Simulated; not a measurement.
# N_O in ZnO (P6_3mc), charge −1

How does the lattice of ZnO (P6_3mc) respond to N_O at charge −1, and which states lie at the filling edge? The model is a cell of 72 host atoms with 1 O taken out and 1 N put in.

Method: plane-wave PAW DFT, PBE; relaxation and single points of a defect supercell at fixed charge in a uniform background.

### 1. The structure

The cell holds 72 atoms: 36 Zn, 35 O and 1 N. Its edges and angles: a = 9.840 Å, b = 9.840 Å, c = 10.588 Å, α = 90.0°, β = 90.0°, γ = 120.0°. It derives from ZnO (space group P6_3mc). Nearest the centre at fractional (0.556, 0.444, 0.440): N36 at 0.00 Å, Zn30 at 2.00 Å, Zn62 at 2.00 Å, Zn38 at 2.00 Å, Zn33 at 2.01 Å, O27 at 3.25 Å, O31 at 3.25 Å, O59 at 3.25 Å. The cell carries charge −1.

As a file:

```xyz
72
Lattice="9.8399 0.0000 0.0000 -4.9199 8.5216 0.0000 0.0000 0.0000 10.5879" Properties=species:S:1:pos:R:3 pbc="T T T"
Zn    1.6400    0.9468    2.6547
Zn    0.0000    1.8937    0.0077
O     0.0000    1.8937    2.0146
O     1.6400    0.9468    4.6616
Zn    1.6400    0.9468    7.9487
Zn    0.0000    1.8937    5.3017
O     0.0000    1.8937    7.3085
O     1.6400    0.9468    9.9555
Zn    0.0000    3.7874    2.6547
Zn   -1.6400    4.7342    0.0077
O    -1.6400    4.7342    2.0146
O     0.0000    3.7874    4.6616
Zn    0.0000    3.7874    7.9487
Zn   -1.6400    4.7342    5.3017
O    -1.6400    4.7342    7.3085
O     0.0000    3.7874    9.9555
Zn   -1.6400    6.6279    2.6547
Zn   -3.2800    7.5747    0.0077
O    -3.2800    7.5747    2.0146
O    -1.6400    6.6279    4.6616
Zn   -1.6400    6.6279    7.9487
Zn   -3.2800    7.5747    5.3017
O    -3.2800    7.5747    7.3085
O    -1.6400    6.6279    9.9555
Zn    4.9199    0.9468    2.6547
Zn    3.2800    1.8937    0.0077
O     3.2800    1.8937    2.0146
O     4.9199    0.9468    4.6616
Zn    4.9199    0.9468    7.9487
Zn    3.2800    1.8937    5.3017
O     3.2800    1.8937    7.3085
O     4.9199    0.9468    9.9555
Zn    3.2800    3.7874    2.6547
Zn    1.6400    4.7342    0.0077
O     1.6400    4.7342    2.0146
N     3.2800    3.7874    4.6616
Zn    3.2800    3.7874    7.9487
Zn    1.6400    4.7342    5.3017
O     1.6400    4.7342    7.3085
O     3.2800    3.7874    9.9555
Zn    1.6400    6.6279    2.6547
Zn    0.0000    7.5747    0.0077
O     0.0000    7.5747    2.0146
O     1.6400    6.6279    4.6616
Zn    1.6400    6.6279    7.9487
Zn    0.0000    7.5747    5.3017
O     0.0000    7.5747    7.3085
O     1.6400    6.6279    9.9555
Zn    8.1999    0.9468    2.6547
Zn    6.5599    1.8937    0.0077
O     6.5599    1.8937    2.0146
O     8.1999    0.9468    4.6616
Zn    8.1999    0.9468    7.9487
Zn    6.5599    1.8937    5.3017
O     6.5599    1.8937    7.3085
O     8.1999    0.9468    9.9555
Zn    6.5599    3.7874    2.6547
Zn    4.9199    4.7342    0.0077
O     4.9199    4.7342    2.0146
O     6.5599    3.7874    4.6616
Zn    6.5599    3.7874    7.9487
Zn    4.9199    4.7342    5.3017
O     4.9199    4.7342    7.3085
O     6.5599    3.7874    9.9555
Zn    4.9199    6.6279    2.6547
Zn    3.2800    7.5747    0.0077
O     3.2800    7.5747    2.0146
O     4.9199    6.6279    4.6616
Zn    4.9199    6.6279    7.9487
Zn    3.2800    7.5747    5.3017
O     3.2800    7.5747    7.3085
O     4.9199    6.6279    9.9555
```

Known beforehand: the electronic dielectric constant, (5.21, 5.21, 5.27), and the static one, (10.46, 10.46, 11.47), from a response run on this crystal (DFPT, PBE) at that run's own cell.

The cell's shortest repeat is 9.8 Å.

### 2. Relaxing the atoms, PBE

Each atom starts 0.03 Å or so off its site in a random direction: a symmetric start keeps its symmetry, and would miss off-centre moves and Jahn–Teller distortions. Forces are taken at the zone centre alone. The cell holds 1 electron more than the neutral one, with a uniform background that keeps it neutral on the whole.

File qm1.relax_smeared/input.yaml:

```yaml
crystal:
  lattice:
    - [3.27996292, 0.0, 0.0]
    - [-1.63998146, 2.84053121, 0.0]
    - [0.0, 0.0, 5.29396839]
  atoms:
    - { symbol: Zn, position: [0.66666667, 0.33333333, 0.50145862] }
    - { symbol: Zn, position: [0.33333333, 0.66666667, 0.00145862] }
    - { symbol: O, position: [0.33333333, 0.66666667, 0.38054138] }
    - { symbol: O, position: [0.66666667, 0.33333333, 0.88054138] }
  supercell: [3, 3, 2]
  defects: [{ substitution: { at: 35, symbol: "N" } }]
total_charge: -1
basis:
  ecutwfc: 420
  xc_grid: 2
hamiltonian:
  xc: pbe
  pseudopotentials: { kind: paw, paw: { folder: soft_1 } }
kpoints:
  mp_grid: { grid: [1, 1, 1] }
scf:
  occupations: { method: fermi_dirac, width: 0.01 }
  max_iter: 60
output:
  forces: true
  charged_corrections:
    epsilon: [5.21, 5.21, 5.27]
    static_epsilon: [10.46, 10.46, 11.47]
relax:
  f_tol: 0.008
  max_steps: 80
  random_displacement: { amplitude: 0.03, seed: 5 }
checkpoint:
  write: "../qm1.relax_smeared.run"
  compress: false
  write_wavefunctions: true
  write_every: 100000
```

Run with:

```console
> dft run input.yaml --threads 4 --pin off --max-ram 7536MiB --backend cpu --events-out ev --progress --plain --runs-dir out
```

Numbers of over 12 decimals in the logs are rounded to 6 here.

Log:

```text
[... repeated set-up lines and file paths are left out, and long positions are rounded to six places ...]
Engine: dft, aarch64-unknown-linux-gnu
Pseudopotentials: kind: paw
Pseudopotential: Zn, paw, valence charge 12, recommended cutoff 420 eV (normal), soft_1/Zn.paw
Pseudopotential: O, paw, valence charge 6, recommended cutoff 420 eV (normal), soft_1/O.paw
Pseudopotential: N, paw, valence charge 5, recommended cutoff 420 eV (normal), soft_1/N.paw
Functional definition: PBE
  parameter kappa = 0.804
  parameter beta = 0.066725
  exchange = pbe_x(kappa = kappa, mu = beta*pi^2/3)
  correlation = pbe_c(beta = beta)
Crystal: 72 atoms, lattice volume = 887.815 Å³
Basis set: ecut = 420 eV, 17399 PW (Γ), exchange–correlation on 144×144×144 points (8 copies of the dense FFT grid, shifted against one another)
Bands: 396, of which v1, the nominal top of the filled ones, is band 324 counted from 1 (323 counted from 0)
Symmetry: 1 space group operations
k-points: 1
Non-local potential: Zn, projectors of the file, l = 0: 2, l = 1: 2, l = 2: 3, l = 3: 1
Non-local potential: O, projectors of the file, l = 0: 2, l = 1: 2, l = 2: 1
Non-local potential: N, projectors of the file, l = 0: 2, l = 1: 2, l = 2: 1
PAW form: soft (Blöchl's): semilocal exchange-correlation on the pseudo side does not see the compensation charge
PAW one-centre angular grid: Zn, 590 points (default); XC on 64 Gauss nodes
PAW one-centre angular grid: O, 110 points (default); XC on 64 Gauss nodes
PAW one-centre angular grid: N, 110 points (default); XC on 64 Gauss nodes
Initial density: superposition of atomic densities (chi_scale 0.1, normalization cell, long waves kept (reshape's long-wave potential 0.23 eV rms))
Initial wavefunctions: pseudopotential atomic-orbital guess
Functional: x = pbe(κ = 0.804, μ = 0.219515), c = pbe(β = 0.066725)
SCF iter   1: F=—  HF=-139748.399881 eV  |F-HF|=—  |Δ(HF+E_count)|=         —  Δρ=1.04e-1  dr2=6.12e1  ethr=3.10e-3  ⟨swp⟩=6.0  Hψ=1570  notcnv=0  defer=48
preconditioner: auto → Resta (q_TF=auto, 2.589 Å⁻¹)  ε∞=6.6  [insulator: Δε(μ)=0.983 eV  Ē_g=13.409 eV  σ=0.010 eV  W_gap=1.00  n_scr=242 (ndim 8)  ℏωp=31.7 eV  f_vac=0.001  D(μ)=0.00/eV (n_scr^D=0)  ε∞_Penn≈6.6]
SCF iter   2: F=—  HF=-139734.008732 eV  |F-HF|=—  |Δ(HF+E_count)|=    1.44e1  Δρ=2.55e-2  dr2=8.87e0  ethr=3.10e-3  ⟨swp⟩=2.0  Hψ=754  notcnv=0  defer=63
SCF iter   3: F=—  HF=-139731.774568 eV  |F-HF|=—  |Δ(HF+E_count)|=    2.23e0  Δρ=1.81e-2  dr2=4.33e0  ethr=1.37e-3  ⟨swp⟩=2.0  Hψ=733  notcnv=0  defer=63
SCF iter   4: F=—  HF=-139731.207080 eV  |F-HF|=—  |Δ(HF+E_count)|=   5.67e-1  Δρ=8.25e-3  dr2=5.36e-1  ethr=6.68e-4  ⟨swp⟩=3.0  Hψ=637  notcnv=0  defer=63
SCF iter   5: F=—  HF=-139731.328405 eV  |F-HF|=—  |Δ(HF+E_count)|=   1.21e-1  Δρ=1.39e-2  dr2=4.50e0  ethr=8.28e-5  ⟨swp⟩=2.0  Hψ=754  notcnv=0  defer=63  recentre
SCF iter   6: F=—  HF=-139731.295726 eV  |F-HF|=—  |Δ(HF+E_count)|=   3.27e-2  Δρ=4.25e-3  dr2=3.31e-1  ethr=8.28e-5  ⟨swp⟩=2.0  Hψ=631  notcnv=0  defer=63
SCF iter   7: F=—  HF=-139731.298080 eV  |F-HF|=—  |Δ(HF+E_count)|=   2.35e-3  Δρ=1.83e-3  dr2=3.24e-2  ethr=5.11e-5  ⟨swp⟩=2.0  Hψ=631  notcnv=0  defer=63
SCF iter   8: F=—  HF=-139731.298714 eV  |F-HF|=—  |Δ(HF+E_count)|=   6.34e-4  Δρ=2.44e-3  dr2=1.49e-1  ethr=5.01e-6  ⟨swp⟩=2.0  Hψ=678  notcnv=0  defer=63
SCF iter   9: F=—  HF=-139731.299921 eV  |F-HF|=—  |Δ(HF+E_count)|=   1.21e-3  Δρ=2.86e-3  dr2=1.43e-1  ethr=5.01e-6  ⟨swp⟩=2.0  Hψ=339  notcnv=0  defer=63
SCF iter  10: F=—  HF=-139731.298886 eV  |F-HF|=—  |Δ(HF+E_count)|=   1.03e-3  Δρ=1.68e-3  dr2=6.74e-2  ethr=5.01e-6  ⟨swp⟩=1.0  Hψ=333  notcnv=0  defer=63
SCF iter  11: F=—  HF=-139731.298240 eV  |F-HF|=—  |Δ(HF+E_count)|=   6.46e-4  Δρ=4.58e-4  dr2=3.70e-3  ethr=5.01e-6  ⟨swp⟩=1.0  Hψ=333  notcnv=0  defer=63
SCF iter  12: F=—  HF=-139731.298214 eV  |F-HF|=—  |Δ(HF+E_count)|=   2.62e-5  Δρ=2.25e-4  dr2=8.80e-4  ethr=5.71e-7  ⟨swp⟩=1.0  Hψ=333  notcnv=0  defer=63
SCF iter  13: F=—  HF=-139731.299159 eV  |F-HF|=—  |Δ(HF+E_count)|=   9.44e-4  Δρ=4.84e-5  dr2=2.53e-5  ethr=1.36e-7  ⟨swp⟩=2.0  Hψ=334  notcnv=0  defer=63
SCF iter  14: F=—  HF=-139731.299164 eV  |F-HF|=—  |Δ(HF+E_count)|=   5.41e-6  Δρ=4.11e-5  dr2=3.23e-5  ethr=3.90e-9  ⟨swp⟩=2.0  Hψ=623  notcnv=0  defer=63
SCF iter  15: F=—  HF=-139731.299165 eV  |F-HF|=—  |Δ(HF+E_count)|=   7.82e-7  Δρ=1.22e-5  dr2=2.73e-6  ethr=3.90e-9  ⟨swp⟩=1.0  Hψ=333  notcnv=0  defer=63
SCF iter  16: F=-139731.299164 eV  HF=-139731.299165 eV  |F-HF|=6.60e-7  |Δ(HF+E_count)|=   1.02e-7  Δρ=6.50e-6  dr2=7.97e-7  ethr=2.47e-10  ⟨swp⟩=3.0  Hψ=1014  notcnv=0
SCF 1 converged in 16 iterations: F = -139731.299164 eV  dr2 = 7.97e-7
  greatest PAW one-centre occupation: 0.988 electrons in one spin orbital (limit 2), on the Zn atom at site 8 (counted from 0), in its partial waves of l = 2
relax step   1: F+E_penalty+E_count = -139731.29916416 eV  Δ(F+E_penalty+E_count) = +0.000e0 eV  max|allowed force component| = 1.211e0 eV/Å  Δτ_max = 0.0000 Å  (16 SCF iters, dr2 threshold 1.60e-6 eV, accepted)
[... the SCF cycles and remarks between the steps are left out from here to the last step ...]
relax step   2: F+E_penalty+E_count = -139731.63232987 eV  Δ(F+E_penalty+E_count) = -3.332e-1 eV  max|allowed force component| = 8.837e-1 eV/Å  Δτ_max = 0.0413 Å  (9 SCF iters, dr2 threshold 9.16e-5 eV, accepted)
relax step   3: F+E_penalty+E_count = -139731.87941203 eV  Δ(F+E_penalty+E_count) = -2.471e-1 eV  max|allowed force component| = 2.785e-1 eV/Å  Δτ_max = 0.0711 Å  (6 SCF iters, dr2 threshold 4.88e-5 eV, accepted)
relax step   4: F+E_penalty+E_count = -139731.89359960 eV  Δ(F+E_penalty+E_count) = -1.419e-2 eV  max|allowed force component| = 4.402e-2 eV/Å  Δτ_max = 0.0168 Å  (6 SCF iters, dr2 threshold 7.70e-6 eV, accepted)
relax step   5: F+E_penalty+E_count = -139731.89383748 eV  Δ(F+E_penalty+E_count) = -2.379e-4 eV  max|allowed force component| = 9.709e-3 eV/Å  Δτ_max = 0.0023 Å  (5 SCF iters, dr2 threshold 1.21e-7 eV, accepted)
SCF iter   1: F=—  HF=-139731.893193 eV  |F-HF|=—  |Δ(HF+E_count)|=         —  Δρ=2.70e-5  dr2=3.71e-6  ethr=4.88e-9  ⟨swp⟩=5.0  Hψ=1373  notcnv=0  defer=63
SCF iter   2: F=—  HF=-139731.893847 eV  |F-HF|=—  |Δ(HF+E_count)|=   6.54e-4  Δρ=1.45e-5  dr2=1.11e-6  ethr=5.73e-10  ⟨swp⟩=2.0  Hψ=780  notcnv=0  defer=63
SCF iter   3: F=—  HF=-139731.893847 eV  |F-HF|=—  |Δ(HF+E_count)|=   1.85e-7  Δρ=5.96e-6  dr2=2.48e-7  ethr=1.72e-10  ⟨swp⟩=2.0  Hψ=622  notcnv=0  defer=63
SCF iter   4: F=-139731.893847 eV  HF=-139731.893847 eV  |F-HF|=1.51e-8  |Δ(HF+E_count)|=   6.44e-8  Δρ=1.60e-6  dr2=2.75e-8  ethr=9.88e-12  ⟨swp⟩=3.0  Hψ=1348  notcnv=0
SCF 6 converged in 4 iterations: F = -139731.893847 eV  dr2 = 2.75e-8
relax step   6: F+E_penalty+E_count = -139731.89384653 eV  Δ(F+E_penalty+E_count) = -9.050e-6 eV  max|allowed force component| = 2.431e-3 eV/Å  Δτ_max = 0.0005 Å  (4 SCF iters, accepted)
NSCF: frozen V_eff on 1 k-points
the band table was solved once a step of the walk had ended and its energy, with any forces and stress, was formed, with the checks that follow a solve (1371 applications of the Hamiltonian). They found nothing against the state; [...]
SCF converged after 4 iterations
Free energy (F): -139731.893847 eV
Harris-Foulkes:  -139731.893847 eV  (|F-HF|=1.51e-8)
Internal energy: -139731.893841 eV  (E = F + TS)
E sigma→0 (E₀):  -139731.893844 eV
Entropy (-TS):   -0.000006 eV (-0.000 meV/atom)
Fermi energy:    7.367928 eV
--- Per-component energies (eV) ---
  E_band       = 923.006222
  E_kinetic    = 11286.475927
  E_local      = -80772.212139  (includes V_loc(G=0)·N_el)
  E_nonlocal   = 31594.853708
  E_hartree    = 30349.103521
  E_xc         = -5357.163481
  E_vxc        = -5068.772059  (∫ρ·V_xc dr)
  E_paw        = -74242.563540  (= ΣΔE_a)
  E_vpaw       = -16815.558617  (= ΣTr[D̂ρ^β])
  E_aug_tail   = 0.017763  (compensation charges beyond the density's cutoff)
  E_ewald      = -52590.405600
  E_smearing   = -0.000006  (= −TS)
  E_closure    = 0.000000  (closes the sum)
  E_deformation_potential = -13.543335  (in the stress; not in F)
  Σ components = -139731.893847   (vs F -139731.893847, Δ=0.00e0)
--- Forces (eV/Å), atoms counted from 1 ---
  atom   1  Zn    -0.00008508    -0.00000485     0.00022313
  atom   2  Zn    -0.00009383    -0.00003783     0.00004065
  [... 24 atoms left out ...]
  atom  27  O     -0.00005471     0.00036560    -0.00033546
  [... 2 atoms left out ...]
  atom  30  Zn    -0.00004823    -0.00002368    -0.00033537
  atom  31  O     -0.00003286    -0.00007732     0.00010406
  [... 1 atom left out ...]
  atom  33  Zn    -0.00000827     0.00008886     0.00119038
  [... 2 atoms left out ...]
  atom  36  N     -0.00005570    -0.00008242    -0.00243021
  [... 1 atom left out ...]
  atom  38  Zn    -0.00015485     0.00018434    -0.00041661
  atom  39  O     -0.00000640    -0.00002930    -0.00008682
  [... 19 atoms left out ...]
  atom  59  O     -0.00024466    -0.00018651    -0.00031824
  [... 2 atoms left out ...]
  atom  62  Zn    -0.00004106     0.00012566    -0.00038946
  atom  63  O      0.00012101     0.00006809     0.00015729
  [... 9 atoms left out ...]
  max |Σ_I F_I| component: 3.71e-5 eV/Å
--- Charged-cell corrections in eV (Makov–Payne, q = -1.000 e, ε = [10.460, 10.460, 11.470]) ---
  F (periodic)     = -139731.893847  (uncorrected; the corrections below are reported, never added to it)
  E_corr1          = +0.197995  (monopole, q²α_M/2ε̄L, of the cell on which ε is isotropic)
  F Makov-Payne    = -139731.695852  (F + E_corr1; no measured alignment; for a localised charge, not one spread in a band: unchecked)
  no potential alignment in this run, which stands beside a crystal: run the host's input off dft write-host-input, and read the two finished runs by dft place-levels (neither reads a slab, a wire or a sheet, whose cell leaves a vacuum)
--- Band table (eV) ---
  k-point 0: bands = ["-11.1049", "-10.7778", "-10.7518", "-10.6969", [... 388 left out ...] "15.4852", "15.4852", "15.6161", "15.8881"]
--- Relaxed structure (6 steps of the walk, 6 accepted, 0 SCFs on fresh bases) ---
  F+E_penalty+E_count = -139731.89384653 eV   max|allowed force component| = 2.431e-3 eV/Å
  atoms:
    - { symbol: Zn, position: [0.224651, 0.112228, 0.251693] }
    - { symbol: Zn, position: [0.111136, 0.222162, 0.001639] }
    [... 24 atoms left out ...]
    - { symbol: O, position: [0.443702, 0.220715, 0.185506] }
    [... 2 atoms left out ...]
    - { symbol: Zn, position: [0.448713, 0.230732, 0.498271] }
    - { symbol: O, position: [0.442845, 0.219000, 0.691994] }
    [... 1 atom left out ...]
    - { symbol: Zn, position: [0.555519, 0.444352, 0.258427] }
    [... 2 atoms left out ...]
    - { symbol: N, position: [0.555526, 0.444357, 0.440431] }
    [... 1 atom left out ...]
    - { symbol: Zn, position: [0.448710, 0.551163, 0.498275] }
    - { symbol: O, position: [0.442842, 0.557036, 0.691998] }
    [... 19 atoms left out ...]
    - { symbol: O, position: [0.779159, 0.556173, 0.185507] }
    [... 2 atoms left out ...]
    - { symbol: Zn, position: [0.769151, 0.551166, 0.498271] }
    - { symbol: O, position: [0.780879, 0.557035, 0.691993] }
    [... 9 atoms left out ...]
```

Wall time 52 s (4 threads of Arm Neoverse V2, shared host); peak memory 1.4 GiB.

Relaxation path:

```
step  energy less that of the first step (eV)  largest force component (eV/Å)
   1                                   0.0000                          1.2105
   2                                  -0.3332                          0.8837
   3                                  -0.5802                          0.2785
   4                                  -0.5944                          0.0440
   5                                  -0.5947                          0.0097
   6                                  -0.5947                          0.0024
```

The atoms that moved most (Å, from the sites as typed, ahead of the random displacement, the mean shift of all atoms taken out):

```
atom      dx      dy      dz  length
Zn33   0.000   0.000   0.085   0.085
Zn38   0.063  -0.037  -0.022   0.077
Zn30   0.000   0.073  -0.022   0.077
Zn62  -0.063  -0.037  -0.022   0.077
Zn37   0.000   0.000  -0.064   0.064
 O27   0.000  -0.012  -0.047   0.048
 O35  -0.010   0.006  -0.047   0.048
 O59   0.010   0.006  -0.047   0.048
```

The largest force component ends at 0.0024 eV/Å, within the tolerance of 0.008 eV/Å. The energy fell by 0.59 eV, counted from the randomly displaced start.

Neighbours of N36 at the end:

```
atom  distance (Å)
Zn38         1.921
Zn62         1.921
Zn30         1.921
Zn33         1.927
Zn37         3.217
 O63         3.284
 O31         3.284
 O39         3.284
 O44         3.304
 O28         3.304
 O68         3.304
 O60         3.304
  O4         3.304
 O12         3.304
 O59         3.304
 O35         3.304
```

(Continued in part 2 of 2.)

[Logs are printed without paths, hosts, clocks, repeated set-up lines and the standing remarks that a program may print on its own settings, such as how far it seeks lower states.]

[Hosts, paths, dates, database ids (printed as entryN), source tags and the programs' standing remarks are cut or masked in the printed files.]

[A defect's name tells the site on which it was built; relaxed atoms can leave that site.]

[For some hosts the program warned that the k-mesh of the response run may be too coarse for force constants and the static dielectric constant; such warnings are not shown here.]
